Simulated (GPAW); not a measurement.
An input for GPAW 26.7.0 (GaS (P6_3/mmc)):

```python
import json
import numpy as np
from gpaw.mpi import world
from gpaw import GPAW

calc = GPAW('gs.gpw').fixed_density(kpts={'size': (6, 6, 2), 'gamma': True},
    nbands=224,
    convergence={'bands': 192},
    txt='nscf.txt')
calc.write('full.gpw', mode='all')
res = {}
kpts = calc.get_ibz_k_points()
res['kpts'] = kpts
res['eigenvalues'] = [calc.get_eigenvalues(kpt=k) for k in range(len(kpts))]
res['n_electrons'] = calc.get_number_of_electrons()

if world.rank == 0:
    with open('result.json', 'w') as f:
        json.dump(res, f, default=lambda x: x.tolist())
```

```sh
mpirun -n 4 gpaw python run.py
```

The stored states that it reads are on a 6×6×2 mesh. It takes space group P6_3/mmc (No. 194, hexagonal). Conventional cell: a = 3.585 Å, b = 3.585 Å, c = 15.500 Å, α = 90.00°, β = 90.00°, γ = 120.00°. Ga has 3 S at 2.34 Å and 1 Ga at 2.48 Å nearest. Nearest to S lie 3 Ga at 2.34 Å. Farther neighbours and most contacts between anions are not listed.

**Question.** Estimate wall time and host memory on 4 MPI ranks of Arm Neoverse V1, shared host.

It took 2 min; on shared hardware allow 61 s to 4.1 min. Peak host memory was 1.1 GiB.

[Paths, hosts, dates, memory and timing lines, banners, echoed tables and standing remarks are left out of the program output.]

[Logs are printed without paths, hosts, clocks, repeated set-up lines and the standing remarks that a program may print on its own settings, such as how far it seeks lower states.]

[Runs of the session that timed out or met a known fault of the program may be left out.]

[Hosts, paths, dates, database ids (printed as entryN), source tags and the programs' standing remarks are cut or masked in the printed files.]
